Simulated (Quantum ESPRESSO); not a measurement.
# SnS: valence-band photoemission, part 11 of 16

What would valence photoemission of SnS look like, and what sets its shape?

What experiments report for this system:
- Spin–orbit splitting, Sn 3d core-level splitting (3d3/2 - 3d5/2): 8.5 eV (XPS, Al Kalpha; single crystal exfoliated in UHV; 300 K; atomic-like core-level splitting, not a band splitting). “Linear dichroism of the optical properties of SnS and SnSe van der Waals crystals”, 2024, arxiv:2409.17412.

Quantum ESPRESSO 7.5; DFT, PBEsol, plane waves, ultrasoft GBRV pseudopotentials, scalar-relativistic (the session's first sound run).

So far. Step 11 (With LDA: bands): At this level the gap is 0.77 eV on the path. Step 11 (With LDA: bands): The path shows an indirect gap of 0.77 eV (valence top between Γ and Z, conduction bottom between Y and Γ). The least direct gap is 0.88 eV.

## 12. Other settings: self-consistent run: degauss = 0.00073

This step: DFT, PBEsol, plane waves, ultrasoft GBRV pseudopotentials, scalar-relativistic; changed: degauss = 0.00073 (Quantum ESPRESSO 7.5).

Some settings are changed to see whether the read-outs move.

File scf.in:

```
&control
  calculation = 'scf'
  prefix = 'pes'
  outdir = './tmp'
  pseudo_dir = './pp'
  tprnfor = .true.
  tstress = .true.
/
&system
  ibrav = 0
  nat = 8
  ntyp = 2
  ecutwfc = 40.0
  ecutrho = 200.0
  occupations = 'smearing'
  nbnd = 60
  smearing = 'fd'
  degauss = 0.00073
/
&electrons
  conv_thr = 4.8e-08
  mixing_beta = 0.5
  electron_maxstep = 120
/
ATOMIC_SPECIES
Sn 118.7100 sn_pbesol_v1.4.uspp.F.UPF
S 32.0600 s_pbesol_v1.4.uspp.F.UPF
CELL_PARAMETERS angstrom
 11.200000000 0.000000000 0.000000000
 0.000000000 3.987000000 0.000000000
 0.000000000 0.000000000 4.334000000
ATOMIC_POSITIONS crystal
Sn 0.880600000 0.750000000 0.880200000
Sn 0.619400000 0.250000000 0.380200000
Sn 0.380600000 0.750000000 0.619800000
Sn 0.119400000 0.250000000 0.119800000
S 0.149200000 0.750000000 0.520700000
S 0.350800000 0.250000000 0.020700000
S 0.649200000 0.750000000 0.979300000
S 0.850800000 0.250000000 0.479300000
K_POINTS automatic
2 6 6 0 0 0
```

Run with:

```bash
OMP_NUM_THREADS=1 mpirun -n 4 pw.x -nk 4 -in scf.in > scf.out
```

What it wrote:

```text
[banner, memory and clock lines left out]
Program PWSCF v.7.5 starts

          URL

     Message from routine setup:
     using ibrav=0 with symmetry is DISCOURAGED, use correct ibrav instead

     G-vector sticks info

     bravais-lattice index     =            0
     lattice parameter (alat)  =      21.1649  a.u.
     unit-cell volume          =    1306.0198 (a.u.)^3
     number of atoms/cell      =            8
     number of atomic types    =            2
     number of electrons       =        80.00
     number of Kohn-Sham states=           60
     kinetic-energy cutoff     =      40.0000  Ry
     charge density cutoff     =     200.0000  Ry
     scf convergence threshold =      4.8E-08
     mixing beta               =       0.5000
     number of iterations used =            8  plain     mixing
     Exchange-correlation= SLA  PW   PSX  PSC
                           (   1   4  10   8   0   0   0)

     celldm(1)=  21.164933  celldm(2)=   0.000000  celldm(3)=   0.000000
     celldm(4)=   0.000000  celldm(5)=   0.000000  celldm(6)=   0.000000

     crystal axes: (cart. coord. in units of alat)
               a(1) = (   1.000000   0.000000   0.000000 )
               a(2) = (   0.000000   0.355982   0.000000 )
               a(3) = (   0.000000   0.000000   0.386964 )

     reciprocal axes: (cart. coord. in units 2 pi/alat)
               b(1) = (  1.000000  0.000000  0.000000 )
               b(2) = (  0.000000  2.809130  0.000000 )
               b(3) = (  0.000000  0.000000  2.584218 )

     PseudoPot. # 1 for Sn read from file:
     ./pp/sn_pbesol_v1.4.uspp.F.UPF
     Pseudo is Ultrasoft + core correction, Zval = 14.0
     Generated by new atomic code, or converted to UPF format
     Using radial grid of  891 points,  6 beta functions with:
                l(1) =   0
                l(2) =   0
                l(3) =   1
                l(4) =   1
                l(5) =   2
                l(6) =   2
     Q(r) pseudized with  8 coefficients,  rinner =    1.350   1.350   1.350
                                                       1.350   1.350

     PseudoPot. # 2 for S  read from file:
     ./pp/s_pbesol_v1.4.uspp.F.UPF
     Pseudo is Ultrasoft + core correction, Zval =  6.0
     Generated by new atomic code, or converted to UPF format
     Using radial grid of  907 points,  6 beta functions with:
                l(1) =   0
                l(2) =   0
                l(3) =   1
                l(4) =   1
                l(5) =   2
                l(6) =   2
     Q(r) pseudized with  8 coefficients,  rinner =    1.300   1.300   1.300
                                                       1.300   1.300

     atomic species   valence    mass     pseudopotential
     Sn               14.00   118.71000     Sn( 1.00)
     S                 6.00    32.06000     S ( 1.00)

      8 Sym. Ops., with inversion, found ( 6 have fractional translation)

   Cartesian axes

     site n.     atom                  positions (alat units)
         1        Sn     tau(   1) = (   0.8806000   0.2669866   0.3406060  )
         2        Sn     tau(   2) = (   0.6194000   0.0889955   0.1471238  )
         3        Sn     tau(   3) = (   0.3806000   0.2669866   0.2398405  )
         4        Sn     tau(   4) = (   0.1194000   0.0889955   0.0463583  )
         5        S      tau(   5) = (   0.1492000   0.2669866   0.2014923  )
         6        S      tau(   6) = (   0.3508000   0.0889955   0.0080102  )
         7        S      tau(   7) = (   0.6492000   0.2669866   0.3789541  )
         8        S      tau(   8) = (   0.8508000   0.0889955   0.1854720  )

     number of k points=    32  Fermi-Dirac smearing, width (Ry)=  0.0007
                       cart. coord. in units 2pi/alat
        k(    1) = (   0.0000000   0.0000000   0.0000000), wk =   0.0277778
        k(    2) = (   0.0000000   0.0000000   0.4307030), wk =   0.0555556
        k(    3) = (   0.0000000   0.0000000   0.8614059), wk =   0.0555556
        k(    4) = (   0.0000000   0.0000000  -1.2921089), wk =   0.0277778
        k(    5) = (   0.0000000   0.4681883   0.0000000), wk =   0.0555556
        k(    6) = (   0.0000000   0.4681883   0.4307030), wk =   0.1111111
        k(    7) = (   0.0000000   0.4681883   0.8614059), wk =   0.1111111
        k(    8) = (   0.0000000   0.4681883  -1.2921089), wk =   0.0555556
        k(    9) = (   0.0000000   0.9363766   0.0000000), wk =   0.0555556
        k(   10) = (   0.0000000   0.9363766   0.4307030), wk =   0.1111111
        k(   11) = (   0.0000000   0.9363766   0.8614059), wk =   0.1111111
        k(   12) = (   0.0000000   0.9363766  -1.2921089), wk =   0.0555556
        k(   13) = (   0.0000000  -1.4045648   0.0000000), wk =   0.0277778
        k(   14) = (   0.0000000  -1.4045648   0.4307030), wk =   0.0555556
        k(   15) = (   0.0000000  -1.4045648   0.8614059), wk =   0.0555556
        k(   16) = (   0.0000000  -1.4045648  -1.2921089), wk =   0.0277778
[...]
k(   25) = (  -0.5000000   0.9363766   0.0000000), wk =   0.0555556
        k(   26) = (  -0.5000000   0.9363766   0.4307030), wk =   0.1111111
        k(   27) = (  -0.5000000   0.9363766   0.8614059), wk =   0.1111111
        k(   28) = (  -0.5000000   0.9363766  -1.2921089), wk =   0.0555556
        k(   29) = (  -0.5000000  -1.4045648   0.0000000), wk =   0.0277778
        k(   30) = (  -0.5000000  -1.4045648   0.4307030), wk =   0.0555556
        k(   31) = (  -0.5000000  -1.4045648   0.8614059), wk =   0.0555556
        k(   32) = (  -0.5000000  -1.4045648  -1.2921089), wk =   0.0277778

     Dense  grid:    62343 G-vectors     FFT dimensions: (  96,  36,  40)

     Smooth grid:    44619 G-vectors     FFT dimensions: (  90,  32,  36)

     Initial potential from superposition of free atoms

     starting charge      75.9997, renormalised to      80.0000
     Starting wfcs are   52 randomized atomic wfcs +    8 random wfcs

     per-process dynamical memory:    91.8 Mb

     Self-consistent Calculation

     iteration #  1     ecut=    40.00 Ry     beta= 0.50
     Davidson diagonalization with overlap
     ethr =  1.00E-02,  avg # of iterations =  9.3

     total energy              =    -731.25761545 Ry
     estimated scf accuracy    <       2.73082477 Ry

     iteration #  2     ecut=    40.00 Ry     beta= 0.50
     Davidson diagonalization with overlap
     ethr =  3.41E-03,  avg # of iterations =  2.0

     total energy              =    -731.91829472 Ry
     estimated scf accuracy    <       0.18935156 Ry

     iteration #  3     ecut=    40.00 Ry     beta= 0.50
     Davidson diagonalization with overlap
[...]
Davidson diagonalization with overlap
     ethr =  2.71E-08,  avg # of iterations =  4.7

     total energy              =    -731.96069923 Ry
     estimated scf accuracy    <       0.00000211 Ry

     iteration #  8     ecut=    40.00 Ry     beta= 0.50
     Davidson diagonalization with overlap
     ethr =  2.64E-09,  avg # of iterations =  4.7

     total energy              =    -731.96070035 Ry
     estimated scf accuracy    <       0.00000044 Ry

     iteration #  9     ecut=    40.00 Ry     beta= 0.50
     Davidson diagonalization with overlap
     ethr =  5.54E-10,  avg # of iterations =  2.3

     End of self-consistent calculation

          k = 0.0000 0.0000 0.0000 (  5561 PWs)   bands (ev):

   -13.0377 -13.0183 -13.0146 -13.0058 -13.0027 -12.9973 -12.9970 -12.9927
   -12.9910 -12.9893 -12.9878 -12.9751 -12.9728 -12.9687 -12.9455 -12.9450
   -12.9325 -12.9317 -12.9269 -12.9143  -5.6876  -5.3596  -4.4052  -3.8954
     0.8860   1.9554   2.5704   3.4444   3.4661   4.5138   4.6208   4.6909
     4.9751   5.0207   5.7484   6.0423   6.2712   6.9703   7.3789   7.6379
     9.0291  10.9974  11.0366  11.1385  11.4621  11.8614  12.2275  13.0805
    13.1525  13.3787  13.7549  14.3383  14.5328  14.6690  14.9862  15.3351
    15.3500  16.3915  16.6686  16.6961

          k = 0.0000 0.0000 0.4307 (  5591 PWs)   bands (ev):

   -13.0354 -13.0172 -13.0151 -13.0056 -13.0044 -13.0001 -12.9976 -12.9920
   -12.9892 -12.9865 -12.9850 -12.9755 -12.9716 -12.9683 -12.9467 -12.9428
   -12.9336 -12.9334 -12.9260 -12.9151  -5.5566  -5.2378  -4.3935  -3.9372
     0.4875   1.6911   2.1528   2.8000   3.2587   4.7158   4.7865   5.1679
     5.2330   5.6759   5.8324   6.3042   6.4152   7.0520   7.4885   7.6370
     9.2020  10.1952  11.1044  11.1778  11.2146  11.2994  12.4171  12.5085
    12.5661  13.2721  13.6769  13.7646  14.1423  14.7192  14.9152  15.3052
    15.4521  16.2203  16.5435  17.1042

          k = 0.0000 0.0000 0.8614 (  5598 PWs)   bands (ev):

   -13.0296 -13.0176 -13.0141 -13.0074 -13.0066 -13.0051 -12.9984 -12.9950
   -12.9834 -12.9809 -12.9770 -12.9763 -12.9713 -12.9670 -12.9461 -12.9399
[...]
16.0278  16.0758  16.7555  17.0458

          k = 0.0000 0.0000-1.2921 (  5600 PWs)   bands (ev):

[...]
16.4312  16.4312  17.4307  17.4309

          k = 0.0000 0.4682 0.0000 (  5587 PWs)   bands (ev):

[...]
14.9543  16.3688  16.9766  17.0750

          k = 0.0000 0.4682 0.4307 (  5587 PWs)   bands (ev):

[...]
15.6732  16.5500  16.6010  16.9522

          k = 0.0000 0.4682 0.8614 (  5602 PWs)   bands (ev):

[...]
15.9922  16.6791  16.8727  17.6186

          k = 0.0000 0.4682-1.2921 (  5600 PWs)   bands (ev):

[...]
17.3277  17.3278  17.7151  17.7151

          k = 0.0000 0.9364 0.0000 (  5585 PWs)   bands (ev):

[...]
16.2332  16.4981  16.7124  17.0091

          k = 0.0000 0.9364 0.4307 (  5575 PWs)   bands (ev):

[...]
16.2193  16.4081  16.8622  17.3843

          k = 0.0000 0.9364 0.8614 (  5582 PWs)   bands (ev):

[...]
17.2304  17.5516  17.6853  17.7635

          k = 0.0000 0.9364-1.2921 (  5570 PWs)   bands (ev):

[...]
17.9593  17.9594  18.4874  18.4877

          k = 0.0000-1.4046 0.0000 (  5556 PWs)   bands (ev):

[...]
17.3570  17.3570  17.7264  17.7264

          k = 0.0000-1.4046 0.4307 (  5570 PWs)   bands (ev):

[...]
17.6258  17.6259  17.9200  17.9201

          k = 0.0000-1.4046 0.8614 (  5542 PWs)   bands (ev):

[...]
17.6478  17.6478  18.9093  18.9093

          k = 0.0000-1.4046-1.2921 (  5556 PWs)   bands (ev):

[...]
17.8811  17.8811  18.3773  18.3773

          k =-0.5000 0.0000 0.0000 (  5578 PWs)   bands (ev):

[...]
k =-0.5000 0.0000 0.4307 (  5596 PWs)   bands (ev):

[...]
k =-0.5000 0.0000 0.8614 (  5580 PWs)   bands (ev):

[...]
k =-0.5000 0.0000-1.2921 (  5604 PWs)   bands (ev):

[...]
k =-0.5000 0.4682 0.0000 (  5594 PWs)   bands (ev):

[...]
k =-0.5000 0.4682 0.4307 (  5586 PWs)   bands (ev):

[...]
k =-0.5000 0.4682 0.8614 (  5566 PWs)   bands (ev):

[...]
k =-0.5000 0.4682-1.2921 (  5592 PWs)   bands (ev):

[...]
k =-0.5000 0.9364 0.0000 (  5588 PWs)   bands (ev):

[...]
16.2466  16.2466  17.3372  17.3373

          k =-0.5000 0.9364 0.4307 (  5572 PWs)   bands (ev):

[...]
16.4765  16.4766  16.7770  16.7770

          k =-0.5000 0.9364 0.8614 (  5578 PWs)   bands (ev):

[...]
17.4355  17.4356  17.6091  17.6091

          k =-0.5000 0.9364-1.2921 (  5572 PWs)   bands (ev):

[...]
17.2494  17.2494  18.4290  18.4293

          k =-0.5000-1.4046 0.0000 (  5580 PWs)   bands (ev):

[...]
17.0204  17.0205  17.0205  17.0205

          k =-0.5000-1.4046 0.4307 (  5572 PWs)   bands (ev):

[...]
17.6857  17.6857  17.6857  17.6857

          k =-0.5000-1.4046 0.8614 (  5568 PWs)   bands (ev):

[...]
13.8577  13.8577  13.8577  13.8577  15.3745  15.3745  15.3745  15.3745
    17.6863  17.6864  17.6864  17.6864

          k =-0.5000-1.4046-1.2921 (  5584 PWs)   bands (ev):

   -13.0334 -13.0334 -13.0334 -13.0334 -12.9932 -12.9932 -12.9932 -12.9932
   -12.9774 -12.9774 -12.9774 -12.9774 -12.9529 -12.9529 -12.9529 -12.9529
   -12.9231 -12.9231 -12.9231 -12.9231  -4.1161  -4.1161  -4.1161  -4.1161
     1.3173   1.3173   1.3173   1.3173   3.4546   3.4546   3.4546   3.4546
     4.2424   4.2424   4.2424   4.2424   6.5110   6.5110   6.5110   6.5110
    10.7455  10.7455  10.7455  10.7455  12.6438  12.6438  12.6438  12.6438
    14.6242  14.6242  14.6242  14.6242  15.3402  15.3402  15.3402  15.3402
    17.8758  17.8758  17.8758  17.8758

     the Fermi energy is     8.4606 ev

!    total energy              =    -731.96070044 Ry
     estimated scf accuracy    <       0.00000003 Ry
     smearing contrib. (-TS)   =       0.00000000 Ry
     internal energy E=F+TS    =    -731.96070044 Ry

     The total energy is F=E-TS. E is the sum of the following terms:
     one-electron contribution =    -251.79264802 Ry
     hartree contribution      =     175.80760667 Ry
     xc contribution           =    -203.55691084 Ry
     ewald contribution        =    -452.41874826 Ry

     convergence has been achieved in   9 iterations

     Forces acting on atoms (cartesian axes, Ry/au):

     atom    1 type  1   force =     0.00108497   -0.00000000    0.00058854
     atom    2 type  1   force =    -0.00108497    0.00000000    0.00058854
     atom    3 type  1   force =     0.00108497    0.00000000   -0.00058854
     atom    4 type  1   force =    -0.00108497    0.00000000   -0.00058854
     atom    5 type  2   force =    -0.00174266   -0.00000000    0.00065941
     atom    6 type  2   force =     0.00174266    0.00000000    0.00065941
     atom    7 type  2   force =    -0.00174266    0.00000000   -0.00065941
     atom    8 type  2   force =     0.00174266    0.00000000   -0.00065941

     Total force =     0.004470     Total SCF correction =     0.000350

     Computing stress (Cartesian axis) and pressure

          total   stress  (Ry/bohr**3)                   (kbar)     P=       -7.47
  -0.00003637   0.00000000   0.00000000           -5.35        0.00        0.00
   0.00000000  -0.00005430   0.00000000            0.00       -7.99        0.00
   0.00000000   0.00000000  -0.00006165            0.00        0.00       -9.07

     XML data file, charge density, pseudopotentials, collected wavefunctions

                                        0.00s GPU  (     444 calls)
```

The job ended after 54 s (4 MPI ranks of Arm Neoverse V2, shared host).

This step gave:

- free energy: -9958.8327 eV
- Fermi energy: 8.461 eV
- pressure: -0.747 GPa
- gap on the k-mesh: 0.7907 eV

Against step 2 (now smearing width 0.01 eV), the free energy stays within 0.05 meV an atom and the gap on the k-mesh stays at 0.79 eV.

(Part 11 of 16 ends here.)

[Logs are printed without paths, hosts, clocks, repeated set-up lines and the standing remarks that a program may print on its own settings, such as how far it seeks lower states.]

[Hosts, paths, dates, database ids (printed as entryN), source tags and the programs' standing remarks are cut or masked in the printed files.]

[Maps of the electrostatic potential energy from the unnamed code leave out the sawtooth potential of an applied field or a dipole correction, so their vacuum need not be flat; work functions include it.]

[Peak lists hold at most the 14 tallest peaks of each spectrum; further lines can be left out.]
